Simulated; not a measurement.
# Magnetic state of Li2VSiO5 from several starts, part 2 of 3

A self-consistent run ends on one state, which hangs on the start. Several orders of Li2VSiO5 are therefore started and their energies compared.

Plane-wave spin-polarised DFT; first run at PBEsol with U = 3.2 eV on V d; each input names its own settings.

So far, largest site moment (μB): step 2 (run 1 (ferro ++)) 0.692; step 3 (run 2 (antiferro +−)) 0.691.

**4. Start 3: antiferro q=(0,1/2,0) +−+−**

Level of this step: PBEsol with U = 3.2 eV on V d; plane-wave spin-polarised DFT, collinear, default PAW files, self-consistent single point.

Wavevectors q are in fractions of the reciprocal vectors of the first cell as typed.

The shells start from the occupation matrices of the lowest run so far, in the hope that the orders share one orbital state.

The cell is doubled to 36 atoms to hold this order.

Input file input.yaml:

```yaml
crystal:
  lattice:
    - [6.355, 0.0, 0.0]
    - [0.0, 12.71, 0.0]
    - [0.0, 0.0, 4.449]
  atoms:
    - { symbol: Li, position: [0.75, 0.375, 0.5] }
    - { symbol: Li, position: [0.75, 0.875, 0.5] }
    - { symbol: Li, position: [0.75, 0.125, 0.5] }
    - { symbol: Li, position: [0.75, 0.625, 0.5] }
    - { symbol: Li, position: [0.25, 0.125, 0.5] }
    - { symbol: Li, position: [0.25, 0.625, 0.5] }
    - { symbol: Li, position: [0.25, 0.375, 0.5] }
    - { symbol: Li, position: [0.25, 0.875, 0.5] }
    - { symbol: V, position: [0.5, 0.0, 0.0857], spin: 2.0 }
    - { symbol: V, position: [0.5, 0.5, 0.0857], spin: -2.0 }
    - { symbol: V, position: [0.0, 0.25, 0.9143], spin: 2.0 }
    - { symbol: V, position: [0.0, 0.75, 0.9143], spin: -2.0 }
    - { symbol: Si, position: [0.0, 0.0, 0.0] }
    - { symbol: Si, position: [0.0, 0.5, 0.0] }
    - { symbol: Si, position: [0.5, 0.25, 0.0] }
    - { symbol: Si, position: [0.5, 0.75, 0.0] }
    - { symbol: O, position: [0.7933, 0.0, 0.218] }
    - { symbol: O, position: [0.7933, 0.5, 0.218] }
    - { symbol: O, position: [0.5, 0.14665, 0.218] }
    - { symbol: O, position: [0.5, 0.64665, 0.218] }
    - { symbol: O, position: [0.2067, 0.0, 0.218] }
    - { symbol: O, position: [0.2067, 0.5, 0.218] }
    - { symbol: O, position: [0.5, 0.35335, 0.218] }
    - { symbol: O, position: [0.5, 0.85335, 0.218] }
    - { symbol: O, position: [0.2933, 0.25, 0.782] }
    - { symbol: O, position: [0.2933, 0.75, 0.782] }
    - { symbol: O, position: [0.0, 0.10335, 0.782] }
    - { symbol: O, position: [0.0, 0.60335, 0.782] }
    - { symbol: O, position: [0.7067, 0.25, 0.782] }
    - { symbol: O, position: [0.7067, 0.75, 0.782] }
    - { symbol: O, position: [0.0, 0.39665, 0.782] }
    - { symbol: O, position: [0.0, 0.89665, 0.782] }
    - { symbol: O, position: [0.5, 0.0, 0.7209] }
    - { symbol: O, position: [0.5, 0.5, 0.7209] }
    - { symbol: O, position: [0.0, 0.25, 0.2791] }
    - { symbol: O, position: [0.0, 0.75, 0.2791] }
magnetization:
  spin_polarized: true
kpoints:
  mp_grid: { grid: [4, 2, 6] }
hamiltonian:
  xc: pbesol
  hubbard:
    occupation_matrices:
      a4_more:
        matrix:
          - [0.3555, 0.0, 0.0, 0.0, 0.0]
          - [0.0, 0.2607, 0.0, 0.0, 0.0]
          - [0.0, 0.0, 0.2607, 0.0, 0.0]
          - [0.0, 0.0, 0.0, 0.2801, 0.0]
          - [0.0, 0.0, 0.0, 0.0, 0.9932]
      a4_less:
        matrix:
          - [0.3126, 0.0, 0.0, 0.0, 0.0]
          - [0.0, 0.2172, 0.0, 0.0, 0.0]
          - [0.0, 0.0, 0.2172, 0.0, 0.0]
          - [0.0, 0.0, 0.0, 0.2553, 0.0]
          - [0.0, 0.0, 0.0, 0.0, 0.092]
      a5_more:
        matrix:
          - [0.3555, 0.0, 0.0, 0.0, 0.0]
          - [0.0, 0.2607, 0.0, 0.0, 0.0]
          - [0.0, 0.0, 0.2607, 0.0, 0.0]
          - [0.0, 0.0, 0.0, 0.2801, 0.0]
          - [0.0, 0.0, 0.0, 0.0, 0.9932]
      a5_less:
        matrix:
          - [0.3126, 0.0, 0.0, 0.0, 0.0]
          - [0.0, 0.2172, 0.0, 0.0, 0.0]
          - [0.0, 0.0, 0.2172, 0.0, 0.0]
          - [0.0, 0.0, 0.0, 0.2553, 0.0]
          - [0.0, 0.0, 0.0, 0.0, 0.092]
    sites:
      - { site: 8, l: d, u_eff: 3.2, starting_ns: [{ spin: up, occupation_matrix: a4_more }, { spin: down, occupation_matrix: a4_less }] }
      - { site: 9, l: d, u_eff: 3.2, starting_ns: [{ spin: up, occupation_matrix: a4_less }, { spin: down, occupation_matrix: a4_more }] }
      - { site: 10, l: d, u_eff: 3.2, starting_ns: [{ spin: up, occupation_matrix: a5_more }, { spin: down, occupation_matrix: a5_less }] }
      - { site: 11, l: d, u_eff: 3.2, starting_ns: [{ spin: up, occupation_matrix: a5_less }, { spin: down, occupation_matrix: a5_more }] }
scf:
  occupations: { method: fermi_dirac, width: 0.1 }
  lower_state_search: "off"
checkpoint:
  write: ground.run
  compress: false
  write_wavefunctions: false
  write_every: 100000
```

Command:

```
> dft run input.yaml --threads 32 --pin off --max-ram 143360MiB --backend cuda --events-out ev --progress --plain --runs-dir out
```

Numbers of over 12 decimals in the logs are rounded to 6 here.

The log of the run:

```text
[...]
concurrent solve slots: 24 of 32 are kept, ahead of what memory takes: no pass of the eigensolver takes more rounds on 24
[...]
Crystal: 36 atoms, lattice volume = 359.355 Å³
Basis set: ecut = 420 eV, 7033 PW (Γ)
Bands: 146, of which v1, the nominal top of the filled ones, is band 106 counted from 1 (105 counted from 0)
Symmetry: 4 space group operations
[...]
Free energy (F): -26897.144913 eV
[...]
Internal energy: -26897.144898 eV  (E = F + TS)
E sigma→0 (E₀):  -26897.144905 eV
Entropy (-TS):   -0.000015 eV (-0.000 meV/atom)
Fermi energy:    7.554572 eV
[...]
--- Specified on-site occupations, and those of the state reported ---
  electrons in the specified blocks: 12.9780 specified, 12.9781 found
[...]
Occupation matrices written to <dir>
[key lines of the parts left out:]
SCF converged after 15 iterations
Magnetization: -0.0000 μB (106.0000 up, 106.0000 down)
```

Elapsed: 2.7 s, on 1 × NVIDIA GB200 with 32 threads of Arm Neoverse V2, shared host; peak memory 1.6 GiB; 20 s of CPU time.

Site moment by element, in μB:

| element | atoms | mean | spread (r.m.s.) | least | largest |
| --- | --- | --- | --- | --- | --- |
| Li | 8 | 0.000 | 0.001 | -0.001 | 0.001 |
| V | 4 | 0.000 | 0.692 | -0.692 | 0.692 |
| Si | 4 | 0.000 | 0.000 | 0.000 | 0.000 |
| O | 20 | 0.000 | 0.032 | -0.072 | 0.072 |

The atoms farthest from the mean of their element:

| atom | x, y, z (Å) | site moment (μB) |
| --- | --- | --- |
| V12 | 0.00, 9.53, 4.07 | -0.692 |
| V11 | 0.00, 3.18, 4.07 | 0.692 |
| V10 | 3.18, 6.36, 0.38 | -0.692 |
| V9 | 3.18, 0.00, 0.38 | 0.692 |
| O36 | 0.00, 9.53, 1.24 | 0.072 |
| O34 | 3.18, 6.36, 3.21 | 0.072 |
| O35 | 0.00, 3.18, 1.24 | -0.072 |
| O33 | 3.18, 0.00, 3.21 | -0.072 |

The run ends antiferromagnetic, with moments up to 0.692 μB.

**5. Start 4: antiferro q=(1/2,1/2,1/2) +−+−**

A self-consistent run from these starting moments shows which magnetic state they lead to.

To compare like with like, the orbital state of the lowest run so far is carried over.

This order needs a doubled cell of 36 atoms.

This run holds the same structure in another cell (a 6.355 → 12.710 Å, b 12.710 → 8.987 Å, c 4.449 → 7.758 Å, α 90.0 → 54.6°, β 90.0 → 35.0°, γ 90.0 → 45.0°).

Input file input.yaml:

```yaml
crystal:
  lattice:
    - [12.71, 0.0, 0.0]
    - [6.355, 6.355, 0.0]
    - [6.355, 0.0, 4.449]
  atoms:
    - { symbol: Li, position: [0.75, 0.75, 0.5] }
    - { symbol: Li, position: [0.25, 0.75, 0.5] }
    - { symbol: Li, position: [0.0, 0.25, 0.5] }
    - { symbol: Li, position: [0.5, 0.25, 0.5] }
    - { symbol: Li, position: [0.75, 0.25, 0.5] }
    - { symbol: Li, position: [0.25, 0.25, 0.5] }
    - { symbol: Li, position: [0.5, 0.75, 0.5] }
    - { symbol: Li, position: [0.0, 0.75, 0.5] }
    - { symbol: V, position: [0.20715, 0.0, 0.0857], spin: 2.0 }
    - { symbol: V, position: [0.70715, 0.0, 0.0857], spin: -2.0 }
    - { symbol: V, position: [0.29285, 0.5, 0.9143], spin: 2.0 }
    - { symbol: V, position: [0.79285, 0.5, 0.9143], spin: -2.0 }
    - { symbol: Si, position: [0.0, 0.0, 0.0] }
    - { symbol: Si, position: [0.5, 0.0, 0.0] }
    - { symbol: Si, position: [0.0, 0.5, 0.0] }
    - { symbol: Si, position: [0.5, 0.5, 0.0] }
    - { symbol: O, position: [0.28765, 0.0, 0.218] }
    - { symbol: O, position: [0.78765, 0.0, 0.218] }
    - { symbol: O, position: [0.99435, 0.2933, 0.218] }
    - { symbol: O, position: [0.49435, 0.2933, 0.218] }
    - { symbol: O, position: [0.99435, 0.0, 0.218] }
    - { symbol: O, position: [0.49435, 0.0, 0.218] }
    - { symbol: O, position: [0.78765, 0.7067, 0.218] }
    - { symbol: O, position: [0.28765, 0.7067, 0.218] }
    - { symbol: O, position: [0.50565, 0.5, 0.782] }
    - { symbol: O, position: [0.00565, 0.5, 0.782] }
    - { symbol: O, position: [0.50565, 0.2067, 0.782] }
    - { symbol: O, position: [0.00565, 0.2067, 0.782] }
    - { symbol: O, position: [0.71235, 0.5, 0.782] }
    - { symbol: O, position: [0.21235, 0.5, 0.782] }
    - { symbol: O, position: [0.21235, 0.7933, 0.782] }
    - { symbol: O, position: [0.71235, 0.7933, 0.782] }
    - { symbol: O, position: [0.88955, 0.0, 0.7209] }
    - { symbol: O, position: [0.38955, 0.0, 0.7209] }
    - { symbol: O, position: [0.61045, 0.5, 0.2791] }
    - { symbol: O, position: [0.11045, 0.5, 0.2791] }
magnetization:
  spin_polarized: true
kpoints:
  mp_grid: { grid: [5, 5, 5] }
hamiltonian:
  xc: pbesol
  hubbard:
    occupation_matrices:
      a4_more:
        matrix:
          - [0.3555, 0.0, -0.0002, 0.0001, 0.0]
          - [0.0, 0.2606, 0.0, 0.0, 0.0003]
          - [-0.0002, 0.0, 0.2607, 0.0, 0.0]
          - [0.0001, 0.0, 0.0, 0.2803, 0.0]
          - [0.0, 0.0003, 0.0, 0.0, 0.9932]
      a4_less:
        matrix:
          - [0.3127, 0.0, 0.0001, -0.0001, 0.0]
          - [0.0, 0.2173, 0.0, 0.0, 0.0001]
          - [0.0001, 0.0, 0.2171, 0.0, 0.0]
          - [-0.0001, 0.0, 0.0, 0.255, 0.0]
          - [0.0, 0.0001, 0.0, 0.0, 0.0922]
      a5_more:
        matrix:
          - [0.3555, 0.0, -0.0002, 0.0001, 0.0]
          - [0.0, 0.2606, 0.0, 0.0, 0.0003]
          - [-0.0002, 0.0, 0.2607, 0.0, 0.0]
          - [0.0001, 0.0, 0.0, 0.2803, 0.0]
          - [0.0, 0.0003, 0.0, 0.0, 0.9932]
      a5_less:
        matrix:
          - [0.3127, 0.0, 0.0001, -0.0001, 0.0]
          - [0.0, 0.2173, 0.0, 0.0, 0.0001]
          - [0.0001, 0.0, 0.2171, 0.0, 0.0]
          - [-0.0001, 0.0, 0.0, 0.255, 0.0]
          - [0.0, 0.0001, 0.0, 0.0, 0.0922]
    sites:
      - { site: 8, l: d, u_eff: 3.2, starting_ns: [{ spin: up, occupation_matrix: a4_more }, { spin: down, occupation_matrix: a4_less }] }
      - { site: 9, l: d, u_eff: 3.2, starting_ns: [{ spin: up, occupation_matrix: a4_less }, { spin: down, occupation_matrix: a4_more }] }
      - { site: 10, l: d, u_eff: 3.2, starting_ns: [{ spin: up, occupation_matrix: a5_more }, { spin: down, occupation_matrix: a5_less }] }
      - { site: 11, l: d, u_eff: 3.2, starting_ns: [{ spin: up, occupation_matrix: a5_less }, { spin: down, occupation_matrix: a5_more }] }
scf:
  occupations: { method: fermi_dirac, width: 0.1 }
  lower_state_search: "off"
checkpoint:
  write: ground.run
  compress: false
  write_wavefunctions: false
  write_every: 100000
```

The log of the run:

```text
[...]
Free energy (F): -26897.145837 eV
[...]
Internal energy: -26897.145824 eV  (E = F + TS)
E sigma→0 (E₀):  -26897.145831 eV
Entropy (-TS):   -0.000013 eV (-0.000 meV/atom)
Fermi energy:    7.557102 eV
[...]
--- Specified on-site occupations, and those of the state reported ---
  electrons in the specified blocks: 12.9784 specified, 12.9785 found
[...]
Occupation matrices written to <dir>
[key lines of the parts left out:]
SCF converged after 15 iterations
Magnetization: 0.0000 μB (106.0000 up, 106.0000 down)
```

The job ended after 5.8 s (1 × NVIDIA GB200 with 32 threads; peak memory 2.3 GiB; 67 s of CPU time).

The run ends antiferromagnetic, with moments up to 0.692 μB, 0.0641 meV an atom below the first run in free energy.

**6. Run 5 (antiferro q=(1/2,1/2,0) +−+−)**

The density is converged from the given moments; the state reached depends on that start.

To compare like with like, the orbital state of the lowest run so far is carried over.

The cell is doubled to 36 atoms to hold this order.

This run holds the same structure in another cell (c 7.758 → 4.449 Å, α 54.6 → 90.0°, β 35.0 → 90.0°).

Input file input.yaml:

```yaml
crystal:
  lattice:
    - [12.71, 0.0, 0.0]
    - [6.355, 6.355, 0.0]
    - [0.0, 0.0, 4.449]
  atoms:
    - { symbol: Li, position: [0.0, 0.75, 0.5] }
    - { symbol: Li, position: [0.5, 0.75, 0.5] }
    - { symbol: Li, position: [0.25, 0.25, 0.5] }
    - { symbol: Li, position: [0.75, 0.25, 0.5] }
    - { symbol: Li, position: [0.0, 0.25, 0.5] }
    - { symbol: Li, position: [0.5, 0.25, 0.5] }
    - { symbol: Li, position: [0.75, 0.75, 0.5] }
    - { symbol: Li, position: [0.25, 0.75, 0.5] }
    - { symbol: V, position: [0.25, 0.0, 0.0857], spin: 2.0 }
    - { symbol: V, position: [0.75, 0.0, 0.0857], spin: -2.0 }
    - { symbol: V, position: [0.75, 0.5, 0.9143], spin: 2.0 }
    - { symbol: V, position: [0.25, 0.5, 0.9143], spin: -2.0 }
    - { symbol: Si, position: [0.0, 0.0, 0.0] }
    - { symbol: Si, position: [0.5, 0.0, 0.0] }
    - { symbol: Si, position: [0.0, 0.5, 0.0] }
    - { symbol: Si, position: [0.5, 0.5, 0.0] }
    - { symbol: O, position: [0.39665, 0.0, 0.218] }
    - { symbol: O, position: [0.89665, 0.0, 0.218] }
    - { symbol: O, position: [0.10335, 0.2933, 0.218] }
    - { symbol: O, position: [0.60335, 0.2933, 0.218] }
    - { symbol: O, position: [0.10335, 0.0, 0.218] }
    - { symbol: O, position: [0.60335, 0.0, 0.218] }
    - { symbol: O, position: [0.89665, 0.7067, 0.218] }
    - { symbol: O, position: [0.39665, 0.7067, 0.218] }
    - { symbol: O, position: [0.89665, 0.5, 0.782] }
    - { symbol: O, position: [0.39665, 0.5, 0.782] }
    - { symbol: O, position: [0.89665, 0.2067, 0.782] }
    - { symbol: O, position: [0.39665, 0.2067, 0.782] }
    - { symbol: O, position: [0.10335, 0.5, 0.782] }
    - { symbol: O, position: [0.60335, 0.5, 0.782] }
    - { symbol: O, position: [0.60335, 0.7933, 0.782] }
    - { symbol: O, position: [0.10335, 0.7933, 0.782] }
    - { symbol: O, position: [0.25, 0.0, 0.7209] }
    - { symbol: O, position: [0.75, 0.0, 0.7209] }
    - { symbol: O, position: [0.75, 0.5, 0.2791] }
    - { symbol: O, position: [0.25, 0.5, 0.2791] }
magnetization:
  spin_polarized: true
kpoints:
  mp_grid: { grid: [2, 4, 6] }
hamiltonian:
  xc: pbesol
  hubbard:
    occupation_matrices:
      a4_more:
        matrix:
          - [0.3554, 0.0, 0.0, 0.0, -0.0001]
          - [0.0, 0.2607, 0.0001, 0.0, 0.0]
          - [0.0, 0.0001, 0.2607, 0.0, 0.0]
          - [0.0, 0.0, 0.0, 0.2805, 0.0]
          - [-0.0001, 0.0, 0.0, 0.0, 0.9932]
      a4_less:
        matrix:
          - [0.3127, 0.0, 0.0, 0.0, -0.0001]
          - [0.0, 0.2172, -0.0001, 0.0, 0.0]
          - [0.0, -0.0001, 0.2172, 0.0, 0.0]
          - [0.0, 0.0, 0.0, 0.2548, 0.0]
          - [-0.0001, 0.0, 0.0, 0.0, 0.0923]
      a5_more:
        matrix:
          - [0.3554, 0.0, 0.0, 0.0, -0.0001]
          - [0.0, 0.2607, 0.0001, 0.0, 0.0]
          - [0.0, 0.0001, 0.2607, 0.0, 0.0]
          - [0.0, 0.0, 0.0, 0.2805, 0.0]
          - [-0.0001, 0.0, 0.0, 0.0, 0.9932]
      a5_less:
        matrix:
          - [0.3127, 0.0, 0.0, 0.0, -0.0001]
          - [0.0, 0.2172, -0.0001, 0.0, 0.0]
          - [0.0, -0.0001, 0.2172, 0.0, 0.0]
          - [0.0, 0.0, 0.0, 0.2548, 0.0]
          - [-0.0001, 0.0, 0.0, 0.0, 0.0923]
    sites:
      - { site: 8, l: d, u_eff: 3.2, starting_ns: [{ spin: up, occupation_matrix: a4_more }, { spin: down, occupation_matrix: a4_less }] }
      - { site: 9, l: d, u_eff: 3.2, starting_ns: [{ spin: up, occupation_matrix: a4_less }, { spin: down, occupation_matrix: a4_more }] }
      - { site: 10, l: d, u_eff: 3.2, starting_ns: [{ spin: up, occupation_matrix: a5_more }, { spin: down, occupation_matrix: a5_less }] }
      - { site: 11, l: d, u_eff: 3.2, starting_ns: [{ spin: up, occupation_matrix: a5_less }, { spin: down, occupation_matrix: a5_more }] }
scf:
  occupations: { method: fermi_dirac, width: 0.1 }
  lower_state_search: "off"
checkpoint:
  write: ground.run
  compress: false
  write_wavefunctions: false
  write_every: 100000
```

The log of the run:

```text
[...]
Crystal: 36 atoms, lattice volume = 359.355 Å³
Basis set: ecut = 420 eV, 7043 PW (Γ)
Bands: 146, of which v1, the nominal top of the filled ones, is band 106 counted from 1 (105 counted from 0)
Symmetry: 8 space group operations
[...]
k-points: 20 of 48
[...]
Starting moments: Σ|m| = 8 μB on 4 of 36 sites
[...]
Free energy (F): -26897.146813 eV
[...]
Internal energy: -26897.146800 eV  (E = F + TS)
E sigma→0 (E₀):  -26897.146807 eV
Entropy (-TS):   -0.000013 eV (-0.000 meV/atom)
Fermi energy:    7.556836 eV
[...]
--- Specified on-site occupations, and those of the state reported ---
  electrons in the specified blocks: 12.9788 specified, 12.9785 found
[...]
Occupation matrices written to <dir>
[key lines of the parts left out:]
SCF converged after 15 iterations
Magnetization: -0.0000 μB (106.0000 up, 106.0000 down)
```

The job ended after 3.2 s (1 × NVIDIA GB200 with 32 threads; peak memory 1.5 GiB).

The run ends antiferromagnetic, with moments up to 0.692 μB, 0.0912 meV an atom below the first run in free energy.

(Continued in part 3 of 3.)

[Logs and program files are shortened in this print: banners, set-up blocks, solver, clock and traceback lines can be left out without a mark of their own.]

[Logs are printed without paths, hosts, clocks, repeated set-up lines and the standing remarks that a program may print on its own settings, such as how far it seeks lower states.]

[Hosts, paths, dates, database ids (printed as entryN), source tags and the programs' standing remarks are cut or masked in the printed files.]

[Where a cell is said to come from a database of computed structures, the database is the Materials Project.]
